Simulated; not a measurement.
# GaN (F-43m): Zn_Ga, q = +1, part 2 of 2

Aim: the structure, spin and electronic states of Zn_Ga in GaN (F-43m) with charge +1. The model is a cell of 54 host atoms with 1 Ga taken out and 1 Zn put in.

Plane-wave PAW DFT, r2SCAN; relaxation and single points of a defect supercell at fixed charge in a uniform background.

So far: The starting structure; Relaxation, r2SCAN.

### 3. Levels and charges at this geometry

Level of this step: plane-wave PAW DFT, r2SCAN; single point of a charged defect supercell on the structure relaxed with r2SCAN; PAW set soft_1.

This run also reports how far each state near the gap is spread, and the spin density at the nuclei.

Input file qp1_M2.point/input.yaml:

```yaml
crystal:
  checkpoint: "../qp1_M2.relax.run"
  host: checkpoint
total_charge: 1
basis:
  ecutwfc: 500
  xc_grid: 2
hamiltonian:
  xc: r2scan
  pseudopotentials: { kind: paw, paw: { folder: soft_1 } }
kpoints:
  mp_grid: { grid: [2, 2, 2], shift: [0.5, 0.5, 0.5] }
magnetization:
  spin_polarized: true
  initial_magnetization: 2
  spin_locking: { lock_magnetization: hard }
scf:
  occupations: { method: fixed }
  max_iter: 80
output:
  forces: true
  eigenvalues: true
  charged_corrections:
    epsilon: 6.0
    static_epsilon: 10.56
    defect_position: [0.333333, 0.666667, 0.666667]
  eigenstates: { localisation: true }
  populations: true
  efg: {}
  band_densities: [{ bands: [v1, v1] }, { bands: [c1, c1] }]
  write_density: true
  write_potential: true
  volumetric_format: npy
  elf: true
checkpoint:
  read: "../qp1_M2.relax.run"
  write: "../qp1_M2.point.run"
  compress: false
  write_wavefunctions: false
  write_every: 100000
```

Started as:

```console
$ dft run input.yaml --threads 4 --pin off --max-ram 15073MiB --backend cpu --events-out ev --progress --plain --runs-dir out
```

Numbers of over 12 decimals in the logs are rounded to 6 here.

The program printed:

```text
[...]
crystal.checkpoint: the structure is that of <dir>, a `relax` run, at its step 4: its result, under r2scan at a charge of 1 e; 54 atoms read, 0 with a starting moment; crystal.structure_sha256 for this input is
[...]
Crystal: 54 atoms, lattice volume = 614.353 Å³
Basis set: ecut = 500 eV, 15593 PW (Γ), exchange–correlation on 144×144×144 points (8 copies of the dense FFT grid, shifted against one another)
Bands: 297, of which v1, the nominal top of the filled ones, is band 242 counted from 1 (241 counted from 0)
Symmetry: 1 space group operations
[...]
k-points: 4 of 8 (time reversal used)
[...]
Stability of the state it starts from, as read at its close in the collinear treatment: not read, because the mixer in use, unlike msr1, does not test its closes by its own steps (another_mixer); its run was given moments
Starting moments: Σ|m| = 2 μB on 54 of 54 sites; this step starts from the density that it was given
[...]
SCF iter   1: F=—  HF=-112304.261353 eV  |F-HF|=—  |Δ(HF+E_count)|=         —  Δρ=5.81e-7 (↑5.81e-7 ↓5.80e-7)  dr2=6.73e-9  dr2_τ=3.45e-11  dr2_m=6.13e-12  M=2.000 μB ∫|m|=2.368 μB  β_m=1.20  ethr=6.01e-12  ⟨swp⟩=3.0  Hψ=5856  notcnv=0
[...]
SCF iter   2: F=-112304.261353 eV  HF=-112304.261353 eV  |F-HF|=8.57e-9  |Δ(HF+E_count)|=   8.59e-9  Δρ=4.61e-7 (↑4.61e-7 ↓4.61e-7)  dr2=4.14e-9  dr2_τ=1.91e-11  dr2_m=1.12e-12  M=2.000 μB ∫|m|=2.368 μB  ethr=1.39e-12  ⟨swp⟩=6.0  Hψ=10560  notcnv=0
SCF 1 converged in 2 iterations: F = -112304.261353 eV  dr2 = 4.14e-9
[...]
this state was not tested for a lower state beside it, because the mixer in use, unlike msr1, does not test its closes by its own steps (another_mixer; see scf.mixing.algorithm and scf.lower_state_search)
SCF converged after 2 iterations
Magnetization: 2.0000 μB (243.0000 up, 241.0000 down)
Absolute magnetization: 2.3715 μB (∫|ρ↑−ρ↓|, with the PAW one-centre terms)
[...]
Per-site moments (μB) at R_I (Å): [(0.000523596, 0.802800), (0.017754, 0.801642), (0.000510643, 0.803197), [... 51 left out ...]
Free energy (F): -112304.261353 eV
[...]
Internal energy: -112304.261353 eV  (E = F + TS)
E sigma→0 (E₀):  -112304.261353 eV
Fermi energy:    9.251696 (↑ 9.263050, ↓ 9.020996) eV
[...]
--- Forces (eV/Å), atoms counted from 1 ---
  atom   1  Ga    -0.00285301     0.00657847     0.00450868
  atom   2  N      0.00048179     0.00245178    -0.00408263
  [... 15 atoms left out ...]
  atom  18  N     -0.00495473     0.00310076     0.00071939
  [... 4 atoms left out ...]
  atom  23  Ga    -0.00120466    -0.00153805    -0.00364822
  [... 1 atom left out ...]
  atom  25  Ga     0.00274620     0.00207966    -0.00168385
  [... 4 atoms left out ...]
  atom  30  N      0.00126722    -0.00300360     0.00251323
  atom  31  Ga    -0.00166109    -0.00240994    -0.00305837
  [... 2 atoms left out ...]
  atom  34  N     -0.00263233    -0.00175358     0.00464484
  atom  35  Zn    -0.00213523    -0.00761861    -0.01646899
  atom  36  N      0.00817559     0.00713412     0.00625948
  [... 10 atoms left out ...]
  atom  47  Ga     0.00476851    -0.00129842     0.00343738
  [... 5 atoms left out ...]
  atom  53  Ga     0.00300926     0.00492221    -0.00099450
  [... 1 atom left out ...]
  max |Σ_I F_I| component: 7.11e-3 eV/Å
--- PAW observables at the nuclei: V_zz in 10²¹ V/m², potentials from the cell's mean, atoms counted from 1 ---
  [... 34 lines on atoms farther from the defect left out ...]
  atom  18  N  V_zz =    +0.598125   η = 0.1965   by run symmetry: allowed
            electrostatic potential = -517.621219 V   contact ρ = 1413.104358 e/Å³   contact ρ_s (e/Å³): all electrons +0.232293, valence +0.504356
  [... 8 lines on atoms farther from the defect left out ...]
  atom  23  Ga V_zz =    +1.269696   η = 0.2152   by run symmetry: allowed
[...]
atom  25  Ga V_zz =    +1.248322   η = 0.4685   by run symmetry: allowed
[...]
atom  30  N  V_zz =    +0.590927   η = 0.2010   by run symmetry: allowed
[...]
atom  31  Ga V_zz =    +1.270548   η = 0.2135   by run symmetry: allowed
[...]
atom  34  N  V_zz =    +0.583604   η = 0.2031   by run symmetry: allowed
[...]
atom  35  Zn V_zz =    +0.834515   η = 0.0823   by run symmetry: allowed
[...]
atom  36  N  V_zz =    +1.183620   η = 0.0007   by run symmetry: allowed
[...]
atom  47  Ga V_zz =    +1.229191   η = 0.4692   by run symmetry: allowed
[...]
atom  53  Ga V_zz =    +1.299902   η = 0.2033   by run symmetry: allowed
[...]
--- Charged-cell corrections in eV (Makov–Payne, q = +1.000 e, ε = 6.000 of the electrons, 10.560 with the ions) ---
[...]
E_corr1          = +0.407697  (monopole, q²α_M/2εL)
  F Makov-Payne    = n/a  (the rows are of the electrons' constant alone; dft place-levels tells what screens the charge)
[...]
--- Band table (eV; the first three rows and the last of 8) ---
[...]
[... further k-points left out ...]
--- Löwdin populations: 54 sites ---
  site symbol       q [e]    m [muB]
     0     Ga     12.1484    -0.0042
     1      N      5.7901     0.0237
  [... 15 atoms left out ...]
    17      N      5.8819     0.2575
  [... 4 atoms left out ...]
    22     Ga     12.1648    -0.0165
  [... 1 atom left out ...]
    24     Ga     12.1654    -0.0161
  [... 4 atoms left out ...]
    29      N      5.8822     0.2570
    30     Ga     12.1648    -0.0165
  [... 2 atoms left out ...]
    33      N      5.8825     0.2564
    34     Zn     10.4513     0.0331
    35      N      5.8695     0.2860
  [... 10 atoms left out ...]
    46     Ga     12.1654    -0.0160
  [... 5 atoms left out ...]
    52     Ga     12.1649    -0.0165
  [... 1 atom left out ...]
  spilling = 0.001881 (of n_electrons = 484.000000)
--- Band densities, each state counted as filled ---
  window                                       electrons  max residual (eV)  cut levels
  bands: [v1, v1]                    1.000000 + 1.000000             1.3e-5           2
  bands: [c1, c1]                    1.000000 + 1.000000             1.4e-5           2
```

Run time: 2.3 min. Hardware: 4 threads of Arm Neoverse V1, shared host; peak memory 4.7 GiB.

From eigenstates.tsv, first k-point; energies on the run's zero. The participation number counts the atoms that a state is spread over, of 54; bands count from 0.

```csv
spin,band,energy (eV),occupation,participation,largest share on,share
down,235,8.615,1.00,32.4,N26,0.04
down,236,8.748,1.00,30.3,N36,0.06
down,237,8.748,1.00,30.3,N36,0.06
down,238,8.963,1.00,8.2,N36,0.30
down,239,9.021,1.00,26.5,N34,0.10
down,240,9.021,1.00,26.4,N30,0.08
down,241,9.491,0.00,18.5,N34,0.15
down,242,9.492,0.00,18.4,N18,0.14
down,243,12.278,0.00,53.2,N10,0.02
down,244,14.041,0.00,53.1,Ga37,0.02
down,245,14.111,0.00,50.5,Ga9,0.03
up,237,8.600,1.00,28.7,N18,0.08
up,238,8.600,1.00,28.7,N34,0.06
up,239,8.827,1.00,30.7,N18,0.08
up,240,8.828,1.00,30.7,N30,0.09
up,241,9.263,1.00,34.6,N18,0.05
up,242,9.263,1.00,34.6,N30,0.06
up,243,12.211,0.00,53.4,N2,0.02
up,244,13.987,0.00,53.2,N36,0.02
up,245,14.082,0.00,50.8,Ga9,0.03
up,246,14.101,0.00,50.4,Ga27,0.03
up,247,14.102,0.00,50.4,Ga11,0.03
```

Under r2SCAN at the first k-point of a 2×2×2 shifted mesh, the highest filled state is spin up, spread over 35 of 54 atoms, and the lowest empty one, 0.23 eV above it, is spin down, spread over 18 of 54 atoms.

Valence electrons by atom (Löwdin), nearest atoms first, with the excess over far atoms of the same element, which can also hold differences between inequivalent host sites (the log counts sites from 0):

```csv
atom,distance from the centre (Å),electrons,excess
Zn35,0.02,10.451,-
N36,2.00,5.869,0.087
N30,2.00,5.882,0.100
N34,2.01,5.883,0.101
N18,2.01,5.882,0.100
Ga53,3.17,12.165,0.016
Ga31,3.17,12.165,0.016
Ga25,3.17,12.165,0.017
```

The largest moments in the atoms' spheres: N36 0.21, N18 0.19, N30 0.19, N34 0.19, Zn35 0.09, N54 0.08 μB.

Isotropic hyperfine couplings from the contact spin densities (Fermi contact term with core polarisation, no dipolar part), the largest:

```csv
atom,isotope,distance from the centre (Å),contact spin density (e/Å³),A (MHz)
Ga31,69Ga,3.17,-0.640,-51.0
Ga53,69Ga,3.17,-0.640,-51.0
Ga23,69Ga,3.18,-0.640,-51.0
Ga13,69Ga,3.18,-0.610,-48.6
Ga5,69Ga,3.19,-0.609,-48.6
Ga25,69Ga,3.17,-0.609,-48.6
Ga47,69Ga,3.17,-0.609,-48.5
Ga21,69Ga,3.19,-0.608,-48.5
Ga51,69Ga,3.18,-0.608,-48.5
Ga17,69Ga,3.19,-0.591,-47.1
```

Spin density in the ac plane at fractional y = 0.667, through the centre, with atoms of Ga and Zn within 0.45 Å of it.

Ten even steps from '_' (0.00 e/Å³) to '@' (0.32 e/Å³), each cell a mean:
```
______________________________________________________
______________________________________________________
______________________________________________________
______________________________________________________
______________________..______________________________
______....____________....____________________________
________________::..____..____________________________
______________..##@@..________________________________
________________::##--________________________________
______________________________________________________
______________________________________________________
______________________________________________________
______________________....____________________________
______________________________________________________
______________________________________________________
______________________________________________________
______________________________________________________
______________________________________________________
______________________________________________________
______________________________________________________
______________________________________________________
______________________________________________________
______________________________________________________
______________________________________________________
```
Columns run along a (9.5 Å), rows up along c (9.5 Å). Atoms in or near the plane, at fractional coordinates: Ga at (0.00, 0.00), Ga at (0.00, 0.33), Ga at (0.00, 0.67), Ga at (0.33, 0.00), Ga at (0.33, 0.33), Zn at (0.33, 0.67), Ga at (0.67, 0.00), Ga at (0.67, 0.33), Ga at (0.67, 0.67).

ELF of down spins in the ac plane at fractional y = 0.667, through the centre, with atoms of Ga and Zn within 0.45 Å of it. It is the smooth field of the valence electrons, not physical close to the nuclei.

Ten even steps from '_' (0.00) to '@' (0.80), each cell a mean:
```
____..::----::::______::::----::::______..::----::::__
....::::........::....::::........::....::::......::::
======--::____..::--====--::..__..::--====--::____..--
##%%@@%%++::....::**%%@@%%**--....--**%%@@%%**::....--
**@@@@@@%%==....::++%%@@@@@@**::::::**@@@@@@%%++::::--
--##@@@@@@++::....::++%%@@@@##--::::--##@@@@@@##--::::
..--**@@%%++::______..==%%@@##--..__..--**@@@@##--..__
..__::++**==::________..--**++--..__..__::++##**--..__
____..::--::....______....::::::::______..::----::::__
....::::..........____............::....::::........::
--====--::____..::::::::::..____..::--====--::____..::
##%%@@%%**::....--++####**++::....--**%%@@%%**::....--
**@@@@@@@@++::..::**@@@@@@%%++::..::**@@@@@@@@++::..::
--##@@@@@@##--::::--##@@@@@@##--::::--##@@@@@@##--::::
..--**@@@@##--..__..--##@@@@##--..__..--**@@@@##--..__
..__::++##**--..__....::++##**--..__..__::++##**--..__
____..::----::::______::::----::::______..::----::::__
....::::........::....::::......::::....::::........::
--====--::____..::--====--::____..::--====--::____..::
##%%@@%%**::....--**%%@@%%++::....--**%%@@%%**::....--
**@@@@@@@@++::..::**@@@@@@@@++::..::**@@@@@@@@++::..::
--##@@@@@@##--::::--##@@@@@@##--::::--##@@@@@@##--::::
..--**@@@@##--..__..--**@@@@##--..__..--**@@@@##--..__
..__::++##**--..__....::++##**--..__..__::++##++--..__
```
Columns run along a (9.5 Å), rows up along c (9.5 Å). Atoms in or near the plane, at fractional coordinates: Ga at (0.00, 0.00), Ga at (0.00, 0.33), Ga at (0.00, 0.67), Ga at (0.33, 0.00), Ga at (0.33, 0.33), Zn at (0.33, 0.67), Ga at (0.67, 0.00), Ga at (0.67, 0.33), Ga at (0.67, 0.67).

Electrostatic potential energy in the ac plane at fractional y = 0.667, through the centre, with atoms of Ga and Zn within 0.45 Å of it. With pseudopotentials it is smooth inside the atoms' cores, unlike the true potential.

Values in eV, 13 rows by 16 columns, each cell a mean:
```
33  8  8 11  6 29 18  5 11  6 21 29  3 11  9 12
 6  5 10 12 11  7  5  8 12 12  9  5  6 11 12 10
 9  3  8 10  6  9  8  3 10  6  7  9  1  9  7  6
17  5  9  5 -5 -4  3  8  8  8 29 10  6  8  3 26
44  9 10 10 -2 -5 -5  7 11  6 36 36  4 11  6 24
 7  3  9 12 10  2 -1  8 12 11  6  7  4 11 12  7
10  5  9 10  9 11  9  8 11  9 10  9  5 11 10  9
 8  4  4  5 10 11  5  3  7  4 14  6  3  7  3 13
43  7 10  7 20 48 17  8 10  8 45 32  5 11  5 35
17  5  8 12  6 14 10  5 12  9  9 16  2 11 11  6
 9  6 10 11 11 10  7  9 12 11 11  8  7 11 11 11
 6  2  4  6  4  6  5  0  8  3  6  7  0  7  4  5
32  5 10  5 24 40  9  8  9  9 43 20  6 10  4 36
```
Columns run along a (9.5 Å; values clipped at the 3rd and 97th percentile), rows up along c (9.5 Å). Atoms in or near the plane, at fractional coordinates: Ga at (0.00, 0.00), Ga at (0.00, 0.33), Ga at (0.00, 0.67), Ga at (0.33, 0.00), Ga at (0.33, 0.33), Zn at (0.33, 0.67), Ga at (0.67, 0.00), Ga at (0.67, 0.33), Ga at (0.67, 0.67).

From the caveats of place-levels on the r2SCAN run of this state at a 2×2×2 shifted mesh, each cut to its opening words:

- charge +1 (2 μB): it parts from the run at its places by a charge that spreads by about 1.7 Å along one vector (1.3 Å or more is wide), by its potential at epsilon 6, taken for [...]
- charge +1 (2 μB): a band-filling correction moves a carrier to the host's band edge, which changes its energy by -0.167 eV
- charge +1 (2 μB): its alignment with the host at atomic sites is doubtful: the mean over the far sites moves by -0.1137 eV from their farther parts to their nearer, more than [...]
- charge +1 (2 μB): flagged: stability check not made

### 4. Results

| Item | Value |
| --- | --- |
| charge | +1 |
| total moment | 2.00 μB, locked in the input |
| energy gained in the first finished relaxation of this state as set up | 1.24 eV, from the randomly displaced start |
| largest displacement from the ideal sites | 0.06 Å |
| neighbours of Zn35 | N 2.00, N 2.00, N 2.00, N 2.01, Ga 3.17, Ga 3.18, Ga 3.18, Ga 3.18, Ga 3.18, Ga 3.18, Ga 3.18, Ga 3.18, Ga 3.18, Ga 3.18 Å |
| move of Zn35 off its site | 0.01 Å |
| highest filled state at the first k-point | spin up, spread over 35 of 54 atoms |
| lowest empty state at the first k-point | 0.23 eV above it, spin down, spread over 18 of 54 atoms |
| largest moment in an atom's sphere | 0.21 μB on N36; 3 others come within a tenth of that |

In words: At charge +1 the cell relaxes by 1.24 eV from its start (a figure that depends in part on that start) in its first finished relaxation; after the last one (r2SCAN) atoms stand up to 0.06 Å from the ideal sites; at the first k-point the highest filled state is spread over 35 of 54 atoms and the lowest empty one lies 0.23 eV above it. place-levels (r2SCAN) holds charge +1 at 2 μB (lowest) and 0 μB (0.03 eV over the lowest), and puts (+1/0) at 0.00 eV (with band filling) above the valence top, with a gap of 2.17 eV. The energy fell by 1.239 eV from the randomly displaced start; against the sites as typed, N36 ends farthest off, by 0.06 Å, once the mean shift is taken out. Against a neutral run at the same places, place-levels reads the difference in charge as wide (1.74 Å where it is widest against the cell, wide from 1.35 Å); the carrier so read can be that of either run. Under r2SCAN at a 2×2×2 shifted mesh, the place-levels run that reads this state adds a band-filling term of -0.17 eV, which it does where it finds carriers beyond a band edge of the host. Under r2SCAN the spin or a carrier reads as spread out; as far as it is, those hyperfine couplings shrink as the cell grows and aren't those of a centre alone. Limits: r2SCAN makes the gap too small and tends to spread out bound carriers.

[Logs are printed without paths, hosts, clocks, repeated set-up lines and the standing remarks that a program may print on its own settings, such as how far it seeks lower states.]

[Hosts, paths, dates, database ids (printed as entryN), source tags and the programs' standing remarks are cut or masked in the printed files.]

[A defect's name tells the site on which it was built; relaxed atoms can leave that site.]

[For some hosts the program warned that the k-mesh of the response run may be too coarse for force constants and the static dielectric constant; such warnings are not shown here.]
